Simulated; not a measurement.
# Charge state +1 of V_Sr in SrO (Fm-3m)

One charge state (+1) of a vacancy in SrO (Fm-3m), run in a cell of 24 host atoms with 1 Sr taken out.

Method: plane-wave PAW DFT, r2SCAN; relaxation and single points of a defect supercell at fixed charge in a uniform background.

## 1. Set-up

The cell holds 23 atoms: 11 Sr and 12 O. Its edges and angles: a = 7.298 Å, b = 7.298 Å, c = 10.947 Å, α = 60.0°, β = 60.0°, γ = 60.0°. It derives from SrO (space group Fm-3m). Nearest the centre at fractional (0.750, 0.250, 0.500): O23 at 2.58 Å, O4 at 2.58 Å, O10 at 2.58 Å, O6 at 2.58 Å, O17 at 2.58 Å, O21 at 2.58 Å, Sr5 at 3.65 Å, Sr3 at 3.65 Å. The cell carries charge +1.

As a file:

```xyz
23
Lattice="0.0000 5.1603 5.1603 5.1603 0.0000 5.1603 7.7404 7.7404 0.0000" Properties=species:S:1:pos:R:3 pbc="T T T"
Sr    2.5801    2.5801    2.5801
O     0.0000    0.0000    0.0000
Sr    5.1603    5.1603    2.5801
O     2.5801    2.5801    0.0000
Sr    7.7404    7.7404    2.5801
O     5.1603    5.1603    0.0000
Sr    5.1603    2.5801    5.1603
O     2.5801    0.0000    2.5801
Sr    7.7404    5.1603    5.1603
O     5.1603    2.5801    2.5801
Sr   10.3205    7.7404    5.1603
O     7.7404    5.1603    2.5801
Sr    2.5801    5.1603    5.1603
O     0.0000    2.5801    2.5801
O     2.5801    5.1603    2.5801
Sr    7.7404   10.3205    5.1603
O     5.1603    7.7404    2.5801
Sr    5.1603    5.1603    7.7404
O     2.5801    2.5801    5.1603
Sr    7.7404    7.7404    7.7404
O     5.1603    5.1603    5.1603
Sr   10.3205   10.3205    7.7404
O     7.7404    7.7404    5.1603
```

The host's dielectric constants go in as inputs: 3.86 for the electrons alone, 21.43 with the ions, computed on the host (DFPT, PBEsol, on the r2SCAN cell), and a cell off the functional's own equilibrium shifts the ionic part.

The cell's shortest repeat is 7.3 Å.

The total moment is held at 1 μB.

## 2. Geometry, r2SCAN

Each atom starts 0.05 Å or so off its site in a random direction: a symmetric start keeps its symmetry, and would miss off-centre moves and Jahn–Teller distortions. Forces are taken at one point at (¼, ¼, ¼). The cell holds 1 electron fewer than the neutral one, with a uniform background that keeps it neutral on the whole. The electron count is odd, so at least one spin is unpaired; this run locks the moment at 1 μB.

qp1_M1.relax/input.yaml

```yaml
crystal:
  lattice:
    - [0.0, 2.58013597, 2.58013597]
    - [2.58013597, 0.0, 2.58013597]
    - [2.58013597, 2.58013597, 0.0]
  atoms:
    - { symbol: Sr, position: [0.5, 0.5, 0.5] }
    - { symbol: O, position: [0.0, 0.0, 0.0] }
  supercell: [2, 2, 3]
  defects: [{ vacancy: 14 }]
total_charge: 1
basis:
  ecutwfc: 500
  xc_grid: 2
hamiltonian:
  xc: r2scan
  pseudopotentials: { kind: paw, paw: { folder: soft_1 } }
kpoints:
  mp_grid: { grid: [1, 1, 1], shift: [0.25, 0.25, 0.25] }
magnetization:
  spin_polarized: true
  initial_magnetization: 1
  spin_locking: { lock_magnetization: hard }
scf:
  occupations: { method: fixed }
  max_iter: 100
output:
  forces: true
  charged_corrections: { epsilon: 3.86, static_epsilon: 21.43 }
relax:
  f_tol: 0.02
  max_steps: 80
  random_displacement: { amplitude: 0.05, seed: 3376 }
checkpoint:
  write: "../qp1_M1.relax.run"
  compress: false
  write_wavefunctions: true
  write_every: 100000
```

Launch:

```console
$ dft run input.yaml --threads 4 --pin off --max-ram 7536MiB --backend cpu --events-out ev --progress --plain --runs-dir out
```

Numbers of over 12 decimals in the logs are rounded to 6 here.

Log:

```text
[... repeated set-up lines and file paths are left out, and long positions are rounded to six places ...]
Warning: This run holds its total moment fixed (magnetization.spin_locking.lock_magnetization: hard) and mixes its density by anderson or broyden (scf.mixing.algorithm, typed or taken by auto). [...]
Engine: dft, aarch64-unknown-linux-gnu
Pseudopotentials: kind: paw
Pseudopotential: Sr, paw, valence charge 10, recommended cutoff 500 eV (meta_gga), soft_1/Sr.paw
Pseudopotential: O, paw, valence charge 6, recommended cutoff 500 eV (meta_gga), soft_1/O.paw
Functional definition: r2SCAN
  parameter k0 = 0.174
  parameter k1 = 0.065
  parameter a1 = 4.9479
  exchange = r2scan_x(k0 = k0, k1 = k1, a1 = a1)
  correlation = r2scan_c
Crystal: 23 atoms, lattice volume = 412.229 Å³
Basis set: ecut = 500 eV, 10419 PW (Γ), exchange–correlation on 108×108×160 points (8 copies of the dense FFT grid, shifted against one another)
Bands: 114, of which v1, the nominal top of the filled ones, is band 91 counted from 1 (90 counted from 0)
Symmetry: 1 space group operations
k-points: 1
Non-local potential: Sr, projectors of the file, l = 0: 3, l = 1: 2, l = 2: 2
Non-local potential: O, projectors of the file, l = 0: 2, l = 1: 2, l = 2: 1
PAW form: soft (Blöchl's): semilocal exchange-correlation on the pseudo side does not see the compensation charge
PAW frozen core: Sr, regenerated for the run's functional (the file was generated under x = pbe(κ = 0.804, μ = 0.219515), c = pbe(β = 0.066725))
PAW frozen core: O, regenerated for the run's functional (the file was generated under x = pbe(κ = 0.804, μ = 0.219515), c = pbe(β = 0.066725))
PAW one-centre angular grid: Sr, 302 points (default); XC on 160 Gauss nodes
PAW one-centre angular grid: O, 302 points (default); XC on 160 Gauss nodes
Initial density: superposition of atomic densities (chi_scale 0.1, normalization cell, long waves kept (reshape's long-wave potential 0.27 eV rms))
Starting moments: Σ|m| = 1 μB on 23 of 23 sites
Initial wavefunctions: pseudopotential atomic-orbital guess
Functional: x = r2scan, c = r2scan; τ floored in thin density (d = 2e-4 eV/Å³)
SCF iter   1: F=—  HF=-45971.212421 eV  |F-HF|=—  |Δ(HF+E_count)|=         —  Δρ=4.91e-2 (↑4.03e-2 ↓4.91e-2)  dr2=4.01e1  dr2_τ=3.55e-1  dr2_m=2.38e-1  M=1.000 μB ∫|m|=1.084 μB  β_m=1.20  ethr=3.10e-3  ⟨swp⟩=12.0  Hψ=1206  notcnv=0  defer=38
preconditioner: auto → Resta (q_TF=auto, 2.379 Å⁻¹)  ε∞=3.2  [insulator: Δε(μ)=0.151 eV  Ē_g=15.557 eV  n_scr=88 (ndim 8)  ℏωp=23.1 eV  f_vac=0.005  ε∞_Penn≈3.2]
spin=Collinear: Resta preconditioning applied to the charge; magnetization (m = ρ↑ − ρ↓) channel mixes plain (no charge-response kernel on spin).
SCF iter   2: F=—  HF=-45967.983848 eV  |F-HF|=—  |Δ(HF+E_count)|=    3.23e0  Δρ=3.24e-2 (↑3.00e-2 ↓3.24e-2)  dr2=2.14e1  dr2_τ=3.60e-1  dr2_m=7.85e-2  M=1.000 μB ∫|m|=1.301 μB  β_m=1.20  ethr=3.10e-3  ⟨swp⟩=3.5  Hψ=498  notcnv=0  defer=38  κ⁻¹=1.0e0(r=1)
SCF iter   3: F=—  HF=-45966.902591 eV  |F-HF|=—  |Δ(HF+E_count)|=    1.08e0  Δρ=2.85e-2 (↑2.85e-2 ↓2.79e-2)  dr2=1.80e1  dr2_τ=1.98e-1  dr2_m=2.93e-2  M=1.000 μB ∫|m|=1.285 μB  β_m=1.20  ethr=3.10e-3  ⟨swp⟩=2.5  Hψ=400  notcnv=0  defer=43  κ⁻¹=2.3e-1(r=2)
SCF iter   4: F=—  HF=-45966.858752 eV  |F-HF|=—  |Δ(HF+E_count)|=   4.38e-2  Δρ=2.44e-2 (↑2.44e-2 ↓2.11e-2)  dr2=9.12e0  dr2_τ=1.42e-1  dr2_m=3.91e-1  M=1.000 μB ∫|m|=2.140 μB  β_m=1.20  ethr=3.10e-3  ⟨swp⟩=2.0  Hψ=265  notcnv=0  defer=43  κ⁻¹=8.4e-2(r=3)
SCF iter   5: F=—  HF=-45966.703134 eV  |F-HF|=—  |Δ(HF+E_count)|=   1.56e-1  Δρ=2.15e-2 (↑2.15e-2 ↓1.77e-2)  dr2=6.74e0  dr2_τ=7.15e-2  dr2_m=3.82e-1  M=1.000 μB ∫|m|=2.874 μB  β_m=1.20  ethr=3.10e-3  ⟨swp⟩=2.0  Hψ=224  notcnv=0  defer=43  κ⁻¹=3.1e-2(r=4)
SCF iter   6: F=—  HF=-45966.639416 eV  |F-HF|=—  |Δ(HF+E_count)|=   6.37e-2  Δρ=1.68e-2 (↑1.68e-2 ↓1.28e-2)  dr2=4.27e0  dr2_τ=3.69e-2  dr2_m=1.56e-1  M=1.000 μB ∫|m|=2.997 μB  β_m=1.20  ethr=3.10e-3  ⟨swp⟩=2.0  Hψ=223  notcnv=0  defer=43  κ⁻¹=5.4e-3(r=5)
SCF iter   7: F=—  HF=-45966.852212 eV  |F-HF|=—  |Δ(HF+E_count)|=   2.13e-1  Δρ=2.43e-2 (↑7.82e-3 ↓2.43e-2)  dr2=5.86e0  dr2_τ=6.78e-2  dr2_m=3.98e-1  M=1.000 μB ∫|m|=3.238 μB  β_m=1.20  ethr=2.36e-3  ⟨swp⟩=3.0  Hψ=375  notcnv=0  defer=43  κ⁻¹=1.1e-3(r=6)
SCF iter   8: F=—  HF=-45966.731506 eV  |F-HF|=—  |Δ(HF+E_count)|=   1.21e-1  Δρ=1.72e-2 (↑6.65e-3 ↓1.72e-2)  dr2=3.35e0  dr2_τ=2.89e-2  dr2_m=1.63e-1  M=1.000 μB ∫|m|=3.182 μB  β_m=1.20  ethr=2.36e-3  ⟨swp⟩=2.0  Hψ=247  notcnv=0  defer=43  κ⁻¹=8.9e-4(r=7)
SCF iter   9: F=—  HF=-45966.582502 eV  |F-HF|=—  |Δ(HF+E_count)|=   1.49e-1  Δρ=8.51e-3 (↑5.87e-3 ↓8.51e-3)  dr2=9.51e-1  dr2_τ=1.20e-2  dr2_m=6.09e-2  M=1.000 μB ∫|m|=3.153 μB  β_m=1.20  ethr=1.85e-3  ⟨swp⟩=2.0  Hψ=290  notcnv=0  defer=43  κ⁻¹=8.0e-4(r=8)
SCF iter  10: F=—  HF=-45966.730843 eV  |F-HF|=—  |Δ(HF+E_count)|=   1.48e-1  Δρ=1.62e-2 (↑7.31e-3 ↓1.62e-2)  dr2=1.90e0  dr2_τ=3.19e-2  dr2_m=2.80e-1  M=1.000 μB ∫|m|=2.962 μB  β_m=1.20  ethr=5.25e-4  ⟨swp⟩=2.5  Hψ=305  notcnv=0  defer=43  κ⁻¹=7.6e-4(r=8)
SCF iter  11: F=—  HF=-45966.792447 eV  |F-HF|=—  |Δ(HF+E_count)|=   6.16e-2  Δρ=1.68e-2 (↑6.20e-3 ↓1.68e-2)  dr2=1.88e0  dr2_τ=3.20e-2  dr2_m=2.99e-1  M=1.000 μB ∫|m|=3.080 μB  β_m=1.20  ethr=5.25e-4  ⟨swp⟩=2.0  Hψ=223  notcnv=0  defer=43  κ⁻¹=1.1e-3(r=8)
SCF iter  12: F=—  HF=-45966.850464 eV  |F-HF|=—  |Δ(HF+E_count)|=   5.80e-2  Δρ=2.03e-2 (↑7.86e-3 ↓2.03e-2)  dr2=3.02e0  dr2_τ=4.62e-2  dr2_m=4.19e-1  M=1.000 μB ∫|m|=3.274 μB  β_m=1.20  ethr=5.25e-4  ⟨swp⟩=1.5  Hψ=221  notcnv=0  defer=43  κ⁻¹=1.9e-3(r=8)
SCF iter  13: F=—  HF=-45966.776662 eV  |F-HF|=—  |Δ(HF+E_count)|=   7.38e-2  Δρ=1.39e-2 (↑4.71e-3 ↓1.39e-2)  dr2=1.30e0  dr2_τ=2.12e-2  dr2_m=1.99e-1  M=1.000 μB ∫|m|=3.086 μB  β_m=1.20  ethr=5.25e-4  ⟨swp⟩=2.0  Hψ=223  notcnv=0  defer=41  κ⁻¹=6.5e-4(r=8)
SCF iter  14: F=—  HF=-45966.883372 eV  |F-HF|=—  |Δ(HF+E_count)|=   1.07e-1  Δρ=2.24e-2 (↑2.24e-2 ↓1.87e-2)  dr2=7.82e0  dr2_τ=8.19e-2  dr2_m=5.42e-1  M=1.000 μB ∫|m|=2.888 μB  β_m=1.20  ethr=5.25e-4  ⟨swp⟩=2.5  Hψ=225  notcnv=0  defer=43  κ⁻¹=6.8e-4(r=8)
SCF iter  15: F=—  HF=-45966.932494 eV  |F-HF|=—  |Δ(HF+E_count)|=   4.91e-2  Δρ=2.64e-2 (↑2.64e-2 ↓1.76e-2)  dr2=8.98e0  dr2_τ=9.46e-2  dr2_m=6.63e-1  M=1.000 μB ∫|m|=2.964 μB  β_m=1.20  ethr=5.25e-4  ⟨swp⟩=1.5  Hψ=221  notcnv=0  defer=41  κ⁻¹=4.6e-4(r=8)
SCF iter  16: F=—  HF=-45966.873128 eV  |F-HF|=—  |Δ(HF+E_count)|=   5.94e-2  Δρ=2.36e-2 (↑2.36e-2 ↓1.34e-2)  dr2=6.29e0  dr2_τ=6.89e-2  dr2_m=5.03e-1  M=1.000 μB ∫|m|=2.992 μB  β_m=1.20  ethr=5.25e-4  ⟨swp⟩=1.5  Hψ=221  notcnv=0  defer=36  κ⁻¹=8.8e-4(r=8)
[...]
SCF iter  19: F=—  HF=-45967.805018 eV  |F-HF|=—  |Δ(HF+E_count)|=   1.31e-8  Δρ=5.58e-6 (↑1.97e-6 ↓5.58e-6)  dr2=1.94e-7  dr2_τ=2.92e-9  dr2_m=2.45e-8  M=1.000 μB ∫|m|=3.215 μB  β_m=1.20  ethr=5.52e-11  ⟨swp⟩=4.0  Hψ=667  notcnv=0  κ⁻¹=9.1e-5(r=8)
SCF iter  20: F=—  HF=-45967.805018 eV  |F-HF|=—  |Δ(HF+E_count)|=   1.78e-8  Δρ=3.65e-6 (↑1.75e-6 ↓3.65e-6)  dr2=1.06e-7  dr2_τ=1.63e-9  dr2_m=1.38e-8  M=1.000 μB ∫|m|=3.215 μB  β_m=1.20  ethr=1.06e-10  ⟨swp⟩=2.0  Hψ=307  notcnv=0  defer=32  κ⁻¹=7.1e-5(r=8)
SCF iter  21: F=-45967.805018 eV  HF=-45967.805018 eV  |F-HF|=5.54e-9  |Δ(HF+E_count)|=  8.59e-10  Δρ=1.34e-6 (↑9.74e-7 ↓1.34e-6)  dr2=1.52e-8  dr2_τ=2.31e-10  dr2_m=1.45e-9  M=1.000 μB ∫|m|=3.215 μB  ethr=5.52e-11  ⟨swp⟩=3.0  Hψ=485  notcnv=0
SCF 9 converged in 21 iterations: F = -45967.805018 eV  dr2 = 1.52e-8
relax step   9: F+E_penalty+E_count = -45967.80501841 eV  Δ(F+E_penalty+E_count) = -4.343e-4 eV  max|allowed force component| = 1.149e-2 eV/Å  Δτ_max = 0.0071 Å  (21 SCF iters, accepted)
NSCF: frozen V_eff on 1 k-points
the band table was solved once a step of the walk had ended and its energy, with any forces and stress, was formed, with the checks that follow a solve (1474 applications of the Hamiltonian). They found nothing against the state; [...]
iter 1 solved again at ethr=8.16e-12 eV; its pass at ethr=3.10e-3 eV (dr2=1.48e-8 eV) is discarded
SCF iter   1: F=—  HF=-45967.805018 eV  |F-HF|=—  |Δ(HF+E_count)|=         —  Δρ=1.34e-6 (↑9.75e-7 ↓1.34e-6)  dr2=1.52e-8  dr2_τ=2.31e-10  dr2_m=1.45e-9  M=1.000 μB ∫|m|=3.215 μB  β_m=1.20  ethr=8.16e-12  ⟨swp⟩=1.0  Hψ=640  notcnv=0
SCF iter   2: F=-45967.805018 eV  HF=-45967.805018 eV  |F-HF|=2.52e-9  |Δ(HF+E_count)|=  1.53e-10  Δρ=1.26e-6 (↑6.96e-7 ↓1.26e-6)  dr2=9.40e-9  dr2_τ=2.47e-10  dr2_m=1.36e-9  M=1.000 μB ∫|m|=3.215 μB  ethr=8.16e-12  ⟨swp⟩=3.0  Hψ=467  notcnv=0
SCF 10 converged in 2 iterations: F = -45967.805018 eV  dr2 = 9.40e-9
NSCF: frozen V_eff on 1 k-points
the band table was solved once a step of the walk had ended and its energy, with any forces and stress, was formed, with the checks that follow a solve (1038 applications of the Hamiltonian). They found nothing against the state; [...]
SCF converged after 2 iterations
Stability not checked: this state was not tested for a lower state beside it, because the mixer in use, unlike msr1, does not test its closes by its own steps (another_mixer; see scf.mixing.algorithm and scf.lower_state_search)
Magnetization: 1.0000 μB (91.0000 up, 90.0000 down)
Absolute magnetization: 3.2176 μB (∫|ρ↑−ρ↓|, with the PAW one-centre terms)
Spin contamination: 0.9988 ħ² per cell (⟨S²⟩ above its minimum at these occupations)
Per-site moments (μB) at R_I (Å): [(-0.000863922, 1.047061), (0.026750, 1.042862), (-0.00308996, 1.059831), [... 20 left out ...]
Free energy (F): -45967.805018 eV
Harris-Foulkes:  -45967.805018 eV  (|F-HF|=2.52e-9)
Internal energy: -45967.805018 eV  (E = F + TS)
E sigma→0 (E₀):  -45967.805018 eV
Fermi energy:    6.619015 (↑ 6.404011, ↓ 6.619015) eV
--- Per-component energies (eV) ---
  E_band       = -967.793072
  E_kinetic    = 4606.534229
  E_local      = -11151.785936  (includes V_loc(G=0)·N_el)
  E_nonlocal   = 3178.070707
  E_hartree    = 3172.102999
  E_xc         = -2674.534712
  E_vxc        = -3115.601125  (∫ρ·V_xc dr)
  E_paw        = -31801.435263  (= ΣΔE_a)
  E_vpaw       = -1009.913625  (= ΣTr[D̂ρ^β])
  E_aug_tail   = 0.003141  (compensation charges beyond the density's cutoff)
  E_vtau       = 180.693662  (kinetic-family band-sum trace: ∫τ·v_τ [+ j·A + Jᵃ·Aᵃ] dr)
  E_ewald      = -11294.770492
  E_core_change = -1.989692  (= ΣΔE_core)
  E_smearing   = -0.000000  (= −TS)
  E_closure    = 0.000000  (closes the sum)
  E_deformation_potential = 17.272484  (in the stress; not in F)
  Σ components = -45967.805018   (vs F -45967.805018, Δ=0.00e0)
--- Forces (eV/Å), atoms counted from 1 ---
  atom   1  Sr    -0.00389475     0.01150060    -0.00143588
  atom   2  O     -0.00054733     0.00051027    -0.00005708
  atom   3  Sr    -0.00464358     0.00073449     0.00301094
  atom   4  O      0.00248203    -0.00129384     0.00135101
  atom   5  Sr    -0.00311919     0.00169203     0.00100324
  atom   6  O      0.00175594    -0.00007736     0.00235568
  atom   7  Sr     0.00259491     0.00230562     0.00315909
  atom   8  O      0.00009467    -0.00069718    -0.00130216
  atom   9  Sr    -0.00297405    -0.00170177     0.00467226
  atom  10  O     -0.00008115    -0.00077217     0.00115458
  atom  11  Sr     0.00166390     0.00182196     0.00225842
  atom  12  O     -0.00013676    -0.00039165    -0.00266207
  atom  13  Sr    -0.00023534     0.00174064    -0.01058668
  atom  14  O      0.00147067     0.00098984    -0.00277266
  atom  15  O      0.00097255     0.00089630    -0.00226377
  atom  16  Sr    -0.00328084    -0.00206103     0.00011353
  atom  17  O     -0.00338163    -0.00454130     0.00218822
  atom  18  Sr     0.01090140    -0.00320002     0.00056045
  atom  19  O     -0.00041695    -0.00120863     0.00057190
  atom  20  Sr    -0.00041389    -0.00433535     0.00226550
  atom  21  O     -0.00044431     0.00024617     0.00171870
  atom  22  Sr     0.00222331    -0.00273738     0.00280168
  atom  23  O      0.00008384     0.00129386     0.00147843
  max |Σ_I F_I| component: 9.58e-3 eV/Å
--- Charged-cell corrections in eV (Makov–Payne, q = +1.000 e, ε = 21.430) ---
  F (periodic)     = -45967.805018  (uncorrected; the corrections below are reported, never added to it)
  E_corr1          = +0.125821  (monopole, q²α_M/2εL)
  F Makov-Payne    = -45967.679197  (F + E_corr1; no measured alignment; for a localised charge, not one spread in a band: unchecked)
  no potential alignment in this run, which stands beside a crystal: run the host's input off dft write-host-input, and read the two finished runs by dft place-levels (neither reads a slab, a wire or a sheet, whose cell leaves a vacuum)
--- Band table (eV) ---
  k-point 0 ↑: bands = ["-26.7372", "-26.6702", "-26.6639", "-26.6571", [... 106 left out ...] "14.6199", "14.6408", "14.8436", "14.8838"]
  k-point 0 ↓: bands = ["-26.7384", "-26.6709", "-26.6674", "-26.6571", [... 106 left out ...] "14.6331", "14.6694", "14.8646", "14.8918"]
--- Relaxed structure (9 steps of the walk, 8 accepted, 0 SCFs on fresh bases) ---
  F+E_penalty+E_count = -45967.80501841 eV   max|allowed force component| = 1.149e-2 eV/Å
  atoms:
    - { symbol: Sr, position: [0.245536, 0.243502, 0.173422] }
    - { symbol: O, position: [-0.005894, 0.002715, 0.000152] }
    - { symbol: Sr, position: [0.253356, 0.248237, 0.500746] }
    - { symbol: O, position: [0.024824, -0.025485, 0.321793] }
    - { symbol: Sr, position: [0.254902, 0.249784, 0.826824] }
    - { symbol: O, position: [0.021436, -0.021598, 0.678049] }
    - { symbol: Sr, position: [0.258475, 0.756104, 0.149983] }
    - { symbol: O, position: [-0.004973, 0.492508, 0.006670] }
    - { symbol: Sr, position: [0.251157, 0.749015, 0.500004] }
    - { symbol: O, position: [0.023956, 0.521578, 0.317625] }
    - { symbol: Sr, position: [0.240692, 0.738352, 0.849694] }
    - { symbol: O, position: [0.001524, 0.498992, 0.665492] }
    - { symbol: Sr, position: [0.749729, 0.247315, 0.168175] }
    - { symbol: O, position: [0.503650, 0.001196, -0.004334] }
    - { symbol: O, position: [0.500169, -0.002211, 0.335231] }
    - { symbol: Sr, position: [0.751424, 0.249007, 0.831222] }
    - { symbol: O, position: [0.475484, -0.027115, 0.686169] }
    - { symbol: Sr, position: [0.745858, 0.743086, 0.173484] }
    - { symbol: O, position: [0.505097, 0.491651, 0.000238] }
    - { symbol: Sr, position: [0.750630, 0.751191, 0.500705] }
    - { symbol: O, position: [0.476901, 0.522313, 0.321892] }
    - { symbol: Sr, position: [0.752226, 0.752333, 0.826900] }
    - { symbol: O, position: [0.480978, 0.519228, 0.677884] }
```

Wall time 2.9 min (4 threads of Arm Neoverse V1, shared host); peak memory 1.1 GiB.

The steps of the relaxation:

| step | energy less that of the first step (eV) | largest force component (eV/Å) |
| --- | --- | --- |
| 1 | 0.0000 | 1.2580 |
| 2 | -0.8096 | 0.3512 |
| 3 | -0.8995 | 0.2022 |
| 4 | -0.9134 | 0.1167 |
| 5 | -0.9208 | 0.0343 |
| 6 | -0.9211 | 0.0307 |
| 7 | -0.9215 | 0.0238 |
| 8 | -0.9152 | 0.1079 |
| 9 | -0.9219 | 0.0115 |

Relaxation step 8 was tried and not accepted.

The atoms that moved most (Å, from the sites as typed, ahead of the random displacement, the mean shift of all atoms taken out):

| atom | dx | dy | dz | length |
| --- | --- | --- | --- | --- |
| O17 | 0.019 | 0.020 | -0.257 | 0.259 |
| O10 | -0.002 | -0.002 | 0.244 | 0.244 |
| O4 | -0.213 | 0.034 | 0.006 | 0.216 |
| O21 | 0.035 | -0.212 | 0.005 | 0.215 |
| O6 | -0.015 | 0.194 | 0.008 | 0.195 |
| O23 | 0.194 | -0.016 | 0.010 | 0.195 |
| Sr7 | -0.089 | -0.090 | 0.084 | 0.152 |
| Sr11 | 0.075 | 0.074 | -0.099 | 0.144 |

The relaxed structure:

```xyz
23
Lattice="0.0000 5.1603 5.1603 5.1603 0.0000 5.1603 7.7404 7.7404 0.0000" Properties=species:S:1:pos:R:3 pbc="T T T"
Sr    2.5989    2.6094    2.5236
O     0.0152   -0.0292   -0.0164
Sr    5.1569    5.1834    2.5884
O     2.3593    2.6189   -0.0034
Sr    7.6889    7.7153    2.6043
O     5.1369    5.3590   -0.0008
Sr    5.0626    2.4947    5.2355
O     2.5931    0.0260    2.5158
Sr    7.7354    5.1663    5.1612
O     5.1500    2.5822    2.8151
Sr   10.3871    7.8190    5.0521
O     7.7261    5.1590    2.5828
Sr    2.5780    5.1705    5.1450
O    -0.0274    2.5654    2.6051
O     2.5834    5.1758    2.5696
Sr    7.7189   10.3116    5.1625
O     5.1713    7.7649    2.3137
Sr    5.1774    5.1917    7.6834
O     2.5389    2.6083    5.1435
Sr    7.7520    7.7491    7.7498
O     5.1868    4.9525    5.1562
Sr   10.2828   10.2822    7.7639
O     7.9265    7.7291    5.1613
```

The largest force component ends at 0.0115 eV/Å, within the tolerance of 0.02 eV/Å. The energy fell by 0.92 eV, counted from the randomly displaced start.

The atoms nearest to the centre after the run:

| atom | distance (Å) |
| --- | --- |
| O23 | 2.766 |
| O6 | 2.779 |
| O21 | 2.788 |
| O4 | 2.801 |
| O10 | 2.815 |
| O17 | 2.847 |
| Sr18 | 3.586 |
| Sr5 | 3.595 |
| Sr1 | 3.596 |
| Sr22 | 3.605 |
| Sr3 | 3.627 |
| Sr16 | 3.627 |
| Sr20 | 3.634 |
| Sr9 | 3.641 |
| Sr13 | 3.643 |

(Continued in part 2 of 2.)

[Logs are printed without paths, hosts, clocks, repeated set-up lines and the standing remarks that a program may print on its own settings, such as how far it seeks lower states.]

[Hosts, paths, dates, database ids (printed as entryN), source tags and the programs' standing remarks are cut or masked in the printed files.]

[A defect's name tells the site on which it was built; relaxed atoms can leave that site.]

[For some hosts the program warned that the k-mesh of the response run may be too coarse for force constants and the static dielectric constant; such warnings are not shown here.]
